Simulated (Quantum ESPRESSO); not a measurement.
# Ba2CoWO6: which magnetic order is lowest

Does Ba2CoWO6 prefer parallel or opposed moments?

Calculated with Quantum ESPRESSO 7.5; PBE with U = 3.5 eV on Co d (ortho-atomic projectors); plane waves with GBRV 1.5 PBE potentials, no spin-orbit coupling.

## (1) The starting structure

Symmetry: Fm-3m, No. 225, cubic system. Conventional cell: a = 8.108 Å, b = 8.108 Å, c = 8.108 Å, α = 90.00°, β = 90.00°, γ = 90.00°. Nearest to Ba lie 12 O at 2.87 Å. Co has 6 O at 2.13 Å nearest. W has 6 O at 1.93 Å nearest. O has 1 W at 1.93 Å and 1 Co at 2.13 Å and 4 Ba at 2.87 Å nearest. Farther neighbours and most contacts between anions are not listed.

As a file:

```cif
data_structure
_symmetry_space_group_name_H-M 'P 1'
_symmetry_Int_Tables_number 1
_cell_length_a 5.7332
_cell_length_b 5.7332
_cell_length_c 5.7332
_cell_angle_alpha 60.000
_cell_angle_beta 60.000
_cell_angle_gamma 60.000
_cell_volume 133.25
loop_
_atom_site_label
_atom_site_type_symbol
_atom_site_fract_x
_atom_site_fract_y
_atom_site_fract_z
_atom_site_occupancy
Ba1 Ba 0.25000 0.25000 0.25000 1
Ba2 Ba 0.75000 0.75000 0.75000 1
Co3 Co 0.00000 0.00000 0.00000 1
W4 W 0.50000 0.50000 0.50000 1
O5 O 0.73750 0.26250 0.26250 1
O6 O 0.26250 0.73750 0.26250 1
O7 O 0.26250 0.73750 0.73750 1
O8 O 0.73750 0.26250 0.73750 1
O9 O 0.26250 0.26250 0.73750 1
O10 O 0.73750 0.73750 0.26250 1
```

The cell comes from the Crystallography Open Database.

## (2) Start 1: ferro +

The signs are those of the starting moments on the seeded atoms, the atoms that are given a moment.

The input, pw.in:

```
&CONTROL
  calculation = 'scf'
  prefix = 'pwscf'
  outdir = './tmp'
  pseudo_dir = './pseudo'
  disk_io = 'nowf'
  tprnfor = .true.
  tstress = .true.
/
&SYSTEM
  ibrav = 0
  celldm(1) = 8
  nat = 10
  ntyp = 4
  ecutwfc = 40
  ecutrho = 280
  nbnd = 59
  occupations = 'smearing'
  smearing = 'fd'
  degauss = 0.00367493
  nspin = 2
  starting_magnetization(1) = 0
  starting_magnetization(2) = 0.1765
  starting_magnetization(3) = 0
  starting_magnetization(4) = 0
/
&ELECTRONS
  conv_thr = 2d-08
  electron_maxstep = 150
  mixing_beta = 0.3
/
ATOMIC_SPECIES
Ba    137.3270 ba_pbe_v1.uspp.F.UPF
Co     58.9332 co_pbe_v1.2.uspp.F.UPF
W     183.8400 w_pbe_v1.2.uspp.F.UPF
O      15.9990 o_pbe_v1.2.uspp.F.UPF
CELL_PARAMETERS alat
   0.0000000000000    0.9576175325753    0.9576175325753
   0.9576175325753    0.0000000000000    0.9576175325753
   0.9576175325753    0.9576175325753    0.0000000000000
ATOMIC_POSITIONS crystal
Ba      0.2500000000    0.2500000000    0.2500000000
Ba      0.7500000000    0.7500000000    0.7500000000
Co      0.0000000000    0.0000000000    0.0000000000
W       0.5000000000    0.5000000000    0.5000000000
O       0.7375000000    0.2625000000    0.2625000000
O       0.2625000000    0.7375000000    0.2625000000
O       0.2625000000    0.7375000000    0.7375000000
O       0.7375000000    0.2625000000    0.7375000000
O       0.2625000000    0.2625000000    0.7375000000
O       0.7375000000    0.7375000000    0.2625000000
K_POINTS automatic
6 6 6 0 0 0
HUBBARD {ortho-atomic}
U Co-3d 3.5000
```

Launch:

```sh
> OMP_NUM_THREADS=1 mpirun -n 4 pw.x -nk 4 -in pw.in > pw.out
```

The log of the run:

```text
Program PWSCF v.7.5 starts

     Message from routine setup:
     using ibrav=0 with symmetry is DISCOURAGED, use correct ibrav instead

     K-points division:     npool     =       4
     Subspace diagonalization in iterative solution of the eigenvalue problem:

     G-vector sticks info
     --------------------
     sticks:   dense  smooth     PW     G-vecs:    dense   smooth      PW
     Sum        2257    1285    379                70985    30731    4909

     Using Slab Decomposition

     bravais-lattice index     =            0
     lattice parameter (alat)  =       8.0000  a.u.
     unit-cell volume          =     899.2413 (a.u.)^3
     number of atoms/cell      =           10
     number of atomic types    =            4
     number of electrons       =        87.00
     number of Kohn-Sham states=           59
     kinetic-energy cutoff     =      40.0000  Ry
     charge density cutoff     =     280.0000  Ry
     scf convergence threshold =      2.0E-08
     mixing beta               =       0.3000
     number of iterations used =            8  plain     mixing
     Exchange-correlation= SLA  PW   PBE  PBE
                           (   1   4   3   4   0   0   0)
     Hubbard projectors: ortho-atomic
     Hubbard parameters of DFT+U (Dudarev formulation) in eV:
     U(Co-3d) =  3.5000

     Internal variables: lda_plus_u =T, lda_plus_u_kind = 0

     Internal variables: orbital_resolved =F, hub_pot_fix =F, apply_U = F

     celldm(1)=   8.000000  celldm(2)=   0.000000  celldm(3)=   0.000000
     celldm(4)=   0.000000  celldm(5)=   0.000000  celldm(6)=   0.000000

     crystal axes: (cart. coord. in units of alat)
               a(1) = (   0.000000   0.957618   0.957618 )
               a(2) = (   0.957618   0.000000   0.957618 )
               a(3) = (   0.957618   0.957618   0.000000 )

     reciprocal axes: (cart. coord. in units 2 pi/alat)
               b(1) = ( -0.522129  0.522129  0.522129 )
               b(2) = (  0.522129 -0.522129  0.522129 )
               b(3) = (  0.522129  0.522129 -0.522129 )

     PseudoPot. # 1 for Ba read from file:
     ba_pbe_v1.uspp.F.UPF
     Pseudo is Ultrasoft + core correction, Zval = 10.0
     Generated by new atomic code, or converted to UPF format
     Using radial grid of  907 points,  7 beta functions with:
                l(1) =   0
                l(2) =   0
                l(3) =   1
                l(4) =   1
                l(5) =   2
                l(6) =   2
                l(7) =   3
     Q(r) pseudized with  6 coefficients,  rinner =    1.700   1.700   1.700
                                                       1.700   1.700   1.700
                                                       1.700

     PseudoPot. # 2 for Co read from file:
     co_pbe_v1.2.uspp.F.UPF
     Pseudo is Ultrasoft + core correction, Zval = 17.0
     Generated by new atomic code, or converted to UPF format
     Using radial grid of  863 points,  6 beta functions with:
                l(1) =   0
                l(2) =   0
                l(3) =   1
                l(4) =   1
                l(5) =   2
                l(6) =   2
     Q(r) pseudized with  8 coefficients,  rinner =    1.200   1.200   1.200
                                                       1.200   1.200

     PseudoPot. # 3 for W  read from file:
     w_pbe_v1.2.uspp.F.UPF
     Pseudo is Ultrasoft + core correction, Zval = 14.0
     Generated by new atomic code, or converted to UPF format
     Using radial grid of  923 points,  8 beta functions with:
                l(1) =   0
                l(2) =   0
                l(3) =   0
                l(4) =   1
                l(5) =   1
                l(6) =   2
                l(7) =   2
                l(8) =   3
     Q(r) pseudized with  6 coefficients,  rinner =    1.350   1.350   1.350
                                                       1.350   1.350   1.350
                                                       1.350

     PseudoPot. # 4 for O  read from file:
     o_pbe_v1.2.uspp.F.UPF
     Pseudo is Ultrasoft + core correction, Zval =  6.0
     Generated by new atomic code, or converted to UPF format
     Using radial grid of  737 points,  5 beta functions with:
                l(1) =   0
                l(2) =   0
                l(3) =   1
                l(4) =   1
                l(5) =   2
     Q(r) pseudized with  8 coefficients,  rinner =    0.900   0.900   0.900
                                                       0.900   0.900

     atomic species   valence    mass     pseudopotential
     Ba               10.00   137.32700     Ba( 1.00)
     Co               17.00    58.93320     Co( 1.00)
     W                14.00   183.84000     W ( 1.00)
     O                 6.00    15.99900     O ( 1.00)

     Starting magnetic structure
     atomic species   magnetization
     Ba              0.000
     Co              0.176
     W               0.000
     O               0.000

     48 Sym. Ops., with inversion, found

   Cartesian axes

     site n.     atom                  positions (alat units)
         1        Ba     tau(   1) = (   0.4788088   0.4788088   0.4788088  )
         2        Ba     tau(   2) = (   1.4364263   1.4364263   1.4364263  )
         3        Co     tau(   3) = (   0.0000000   0.0000000   0.0000000  )
         4        W      tau(   4) = (   0.9576175   0.9576175   0.9576175  )
         5        O      tau(   5) = (   0.5027492   0.9576175   0.9576175  )
         6        O      tau(   6) = (   0.9576175   0.5027492   0.9576175  )
         7        O      tau(   7) = (   1.4124859   0.9576175   0.9576175  )
         8        O      tau(   8) = (   0.9576175   1.4124859   0.9576175  )
         9        O      tau(   9) = (   0.9576175   0.9576175   0.5027492  )
        10        O      tau(  10) = (   0.9576175   0.9576175   1.4124859  )

     number of k points=    16  Fermi-Dirac smearing, width (Ry)=  0.0037
                       cart. coord. in units 2pi/alat
        k(    1) = (   0.0000000   0.0000000   0.0000000), wk =   0.0046296
        k(    2) = (   0.0870215   0.0870215  -0.0870215), wk =   0.0370370
        k(    3) = (   0.1740430   0.1740430  -0.1740430), wk =   0.0370370
        k(    4) = (  -0.2610646  -0.2610646   0.2610646), wk =   0.0185185
        k(    5) = (   0.1740430  -0.0000000   0.0000000), wk =   0.0277778
        [... 11 further k-points ...]

     Dense  grid:    70985 G-vectors     FFT dimensions: (  60,  60,  60)

     Smooth grid:    30731 G-vectors     FFT dimensions: (  45,  45,  45)

     Check: negative core charge=   -0.000008
     Generating pointlists ...
     new r_m :   0.2795 (alat units)  2.2360 (a.u.) for type    1
     new r_m :   0.2074 (alat units)  1.6591 (a.u.) for type    2
     new r_m :   0.1876 (alat units)  1.5011 (a.u.) for type    3
     new r_m :   0.1876 (alat units)  1.5011 (a.u.) for type    4

     Initial potential from superposition of free atoms

     starting charge      85.8696, renormalised to      87.0000

     negative rho (up, down):  1.274E-01 1.274E-01

     STARTING HUBBARD OCCUPATIONS:

     =================== HUBBARD OCCUPATIONS ===================
     ------------------------ ATOM    3 ------------------------
     Tr[ns(  3)] (up, down, total) =   5.00000  2.00000  7.00000
     Atomic magnetic moment for atom   3 =   3.00000
     [... lines left out ...]
     Number of occupied Hubbard levels =    7.0000

     Atomic wfc used for Hubbard projectors are orthogonalized

     Starting wfcs are   76 randomized atomic wfcs

     Self-consistent Calculation

     iteration #  1     ecut=    40.00 Ry     beta= 0.30
     Davidson diagonalization with overlap
     ethr =  1.00E-02,  avg # of iterations =  2.1

     =================== HUBBARD OCCUPATIONS ===================
     ------------------------ ATOM    3 ------------------------
     Tr[ns(  3)] (up, down, total) =   4.94542  1.98567  6.93109
     Atomic magnetic moment for atom   3 =   2.95975
     [... lines left out ...]
     Number of occupied Hubbard levels =    6.9311

     negative rho (up, down):  1.245E-01 1.244E-01

     total energy              =    -791.94610014 Ry
     estimated scf accuracy    <       3.50427740 Ry

     total magnetization       =     3.00 Bohr mag/cell
     absolute magnetization    =     3.23 Bohr mag/cell

     iteration #  2     ecut=    40.00 Ry     beta= 0.30
     Davidson diagonalization with overlap
     ethr =  4.03E-03,  avg # of iterations =  2.5

     negative rho (up, down):  1.230E-01 1.230E-01

     total energy              =    -792.63216712 Ry
     estimated scf accuracy    <       0.11829746 Ry

     total magnetization       =     3.00 Bohr mag/cell
     absolute magnetization    =     3.10 Bohr mag/cell

     iteration #  3     ecut=    40.00 Ry     beta= 0.30
     Davidson diagonalization with overlap
     ethr =  1.36E-04,  avg # of iterations =  6.5

     negative rho (up, down):  1.221E-01 1.221E-01

     total energy              =    -792.64643538 Ry
     estimated scf accuracy    <       0.05046766 Ry

     total magnetization       =     3.00 Bohr mag/cell
     absolute magnetization    =     3.17 Bohr mag/cell

     [... further iterations left out ...]

     iteration # 10     ecut=    40.00 Ry     beta= 0.30
     Davidson diagonalization with overlap
     ethr =  5.10E-09,  avg # of iterations =  2.8

     negative rho (up, down):  1.194E-01 1.193E-01

     total energy              =    -792.65595422 Ry
     estimated scf accuracy    <       0.00000088 Ry

     total magnetization       =     3.00 Bohr mag/cell
     absolute magnetization    =     3.18 Bohr mag/cell

     iteration # 11     ecut=    40.00 Ry     beta= 0.30
     Davidson diagonalization with overlap
     ethr =  1.01E-09,  avg # of iterations =  2.8

     negative rho (up, down):  1.194E-01 1.193E-01

     total energy              =    -792.65595456 Ry
     estimated scf accuracy    <       0.00000009 Ry

     total magnetization       =     3.00 Bohr mag/cell
     absolute magnetization    =     3.18 Bohr mag/cell

     iteration # 12     ecut=    40.00 Ry     beta= 0.30
     Davidson diagonalization with overlap
     ethr =  1.05E-10,  avg # of iterations =  2.4

     negative rho (up, down):  1.194E-01 1.193E-01

     total energy              =    -792.65595463 Ry
     estimated scf accuracy    <       0.00000002 Ry

     total magnetization       =     3.00 Bohr mag/cell
     absolute magnetization    =     3.18 Bohr mag/cell

     iteration # 13     ecut=    40.00 Ry     beta= 0.30
     Davidson diagonalization with overlap
     ethr =  2.65E-11,  avg # of iterations =  2.2

     negative rho (up, down):  1.194E-01 1.193E-01

     Magnetic moment per site  (integrated on atomic sphere of radius R)
     atom   1 (R=0.279)  charge=  6.9445  magn= -0.0027
     atom   2 (R=0.279)  charge=  6.9445  magn= -0.0027
     atom   3 (R=0.207)  charge= 14.5653  magn=  2.5871
     atom   4 (R=0.188)  charge=  8.3815  magn= -0.0124
     atom   5 (R=0.188)  charge=  5.3358  magn=  0.0600
     atom   6 (R=0.188)  charge=  5.3358  magn=  0.0600
     atom   7 (R=0.188)  charge=  5.3358  magn=  0.0600
     atom   8 (R=0.188)  charge=  5.3358  magn=  0.0600
     atom   9 (R=0.188)  charge=  5.3358  magn=  0.0600
     atom  10 (R=0.188)  charge=  5.3358  magn=  0.0600

     End of self-consistent calculation

     =================== HUBBARD OCCUPATIONS ===================
     ------------------------ ATOM    3 ------------------------
     Tr[ns(  3)] (up, down, total) =   4.96587  2.31234  7.27821
     Atomic magnetic moment for atom   3 =   2.65352
     [... lines left out ...]
     Number of occupied Hubbard levels =    7.2782

     [... lines left out ...]
     the Fermi energy is    11.7558 ev

!    total energy              =    -792.65595468 Ry
     estimated scf accuracy    <          4.2E-09 Ry
     smearing contrib. (-TS)   =      -0.00324863 Ry
     internal energy E=F+TS    =    -792.65270606 Ry

     The total energy is F=E-TS. E is the sum of the following terms:
     one-electron contribution =    -343.41104562 Ry
     hartree contribution      =     223.71791484 Ry
     xc contribution           =    -173.67440178 Ry
     ewald contribution        =    -499.39766375 Ry
     Hubbard energy            =       0.11249026 Ry

     total magnetization       =     3.00 Bohr mag/cell
     absolute magnetization    =     3.18 Bohr mag/cell

     convergence has been achieved in  13 iterations

     negative rho (up, down):  1.194E-01 1.193E-01

     Forces acting on atoms (cartesian axes, Ry/au):

     atom    1 type  1   force =    -0.00000000   -0.00000000    0.00000000
     atom    2 type  1   force =     0.00000000    0.00000000   -0.00000000
     atom    3 type  2   force =    -0.00000000   -0.00000000   -0.00000000
     atom    4 type  3   force =     0.00000000    0.00000000   -0.00000000
     atom    5 type  4   force =    -0.02295842   -0.00000000    0.00000000
     atom    6 type  4   force =     0.00000000   -0.02295842   -0.00000000
     atom    7 type  4   force =     0.02295842   -0.00000000    0.00000000
     atom    8 type  4   force =    -0.00000000    0.02295842    0.00000000
     atom    9 type  4   force =    -0.00000000    0.00000000   -0.02295842
     atom   10 type  4   force =    -0.00000000    0.00000000    0.02295842

     Total force =     0.056236     Total SCF correction =     0.000113

     Computing stress (Cartesian axis) and pressure

     negative rho (up, down):  1.194E-01 1.193E-01
          total   stress  (Ry/bohr**3)                   (kbar)     P=       52.54
   0.00035719   0.00000000  -0.00000000           52.54        0.00       -0.00
   0.00000000   0.00035719   0.00000000            0.00       52.54        0.00
  -0.00000000   0.00000000   0.00035719           -0.00        0.00       52.54

=------------------------------------------------------------------------------=
   JOB DONE.
=------------------------------------------------------------------------------=
```

Wall time 90 s (4 MPI ranks of Arm Neoverse V2, shared host); peak memory 1.1 GiB; 6 min of CPU time.

Spin moment in the atom's sphere by atom:

| atom | spin moment in the atom's sphere (μB) |
| --- | --- |
| Ba1 | 0.00 |
| Ba2 | 0.00 |
| Co3 | 2.59 |
| W4 | -0.01 |
| O5 | 0.06 |
| O6 | 0.06 |
| O7 | 0.06 |
| O8 | 0.06 |
| O9 | 0.06 |
| O10 | 0.06 |

Read from the output:

```yaml
smearing_term_ts: 0.04420 eV
pressure: 5.254 GPa
magnetization: 3 μB
absolute_magnetization: 3.18 μB
final_state: ferromagnetic
```

Spin density in the ac plane of the conventional cell at fractional y = 0.000, with atoms of Co and W and O within 0.2 Å of it.

Ten even steps from '0' (-0.01 × 1e0 e/Å³) to '9' (7.63 × 1e0 e/Å³), each cell a mean:
```
61000000000000000000003
10000000000000000000000
00000000000000000000000
00000000000000000000000
00000000000000000000000
00000000000000000000000
00000000000000000000000
00000000000000000000000
00000000000000000000000
00000000000100000000000
00000000001630000000000
00000000003961000000000
00000000000310000000000
00000000000000000000000
00000000000000000000000
00000000000000000000000
00000000000000000000000
00000000000000000000000
00000000000000000000000
00000000000000000000000
00000000000000000000000
30000000000000000000001
93000000000000000000016
```
Columns run along a (8.1 Å), rows up along c (8.1 Å), edges of the conventional cell, whose origin can differ from the input's. Atoms in or near the plane, at fractional coordinates: Co at (0.00, 0.00), Co at (0.50, 0.50), W at (0.50, 0.00), W at (0.00, 0.50), O at (0.26, 0.00), O at (0.76, 0.50), O at (0.74, 0.00), O at (0.24, 0.50), O at (0.00, 0.26), O at (0.50, 0.76), O at (0.50, 0.24), O at (0.00, 0.74).

Valence density in the ac plane of the conventional cell at fractional y = 0.000, with atoms of Co and W and O within 0.2 Å of it. It is the smooth field of the valence electrons, not physical close to the nuclei.

Values in e/Å³, 12 rows by 16 columns, each cell a mean:
```
13  1  0  2  4  1  1  4  4  2  1  3  3  1  1  8
 1  0  0  0  0  0  0  1  1  0  0  0  0  0  0  0
 4  1  0  0  0  0  1  4  6  1  0  0  0  0  0  3
 4  1  0  0  0  0  0  2  3  1  0  0  0  0  1  3
 1  1  0  1  0  0  0  1  1  0  0  0  1  0  0  1
 3  3  1  5  4  1  1 13 22  2  0  3  5  2  1  4
 4  2  1  3  3  1  1  8 13  1  0  2  4  1  1  4
 1  0  0  0  0  0  0  0  1  0  0  0  0  0  0  1
 6  1  0  0  0  0  0  3  4  1  0  0  0  0  1  4
 3  1  0  0  0  0  1  3  4  1  0  0  0  0  0  2
 1  0  0  0  1  0  0  1  1  1  0  1  0  0  0  1
22  2  0  3  5  2  1  4  3  3  1  5  4  1  1 13
```
Columns run along a (8.1 Å), rows up along c (8.1 Å), edges of the conventional cell, whose origin can differ from the input's. Atoms in or near the plane, at fractional coordinates: Co at (0.00, 0.00), Co at (0.50, 0.50), W at (0.50, 0.00), W at (0.00, 0.50), O at (0.26, 0.00), O at (0.76, 0.50), O at (0.74, 0.00), O at (0.24, 0.50), O at (0.00, 0.26), O at (0.50, 0.76), O at (0.50, 0.24), O at (0.00, 0.74).

(Continued in part 2 of 3.)

[Logs and program files are shortened in this print: banners, set-up blocks, solver, clock and traceback lines can be left out without a mark of their own.]

[Logs are printed without paths, hosts, clocks, repeated set-up lines and the standing remarks that a program may print on its own settings, such as how far it seeks lower states.]

[Hosts, paths, dates, database ids (printed as entryN), source tags and the programs' standing remarks are cut or masked in the printed files.]

[Where a cell is said to come from a database of computed structures, the database is the Materials Project.]
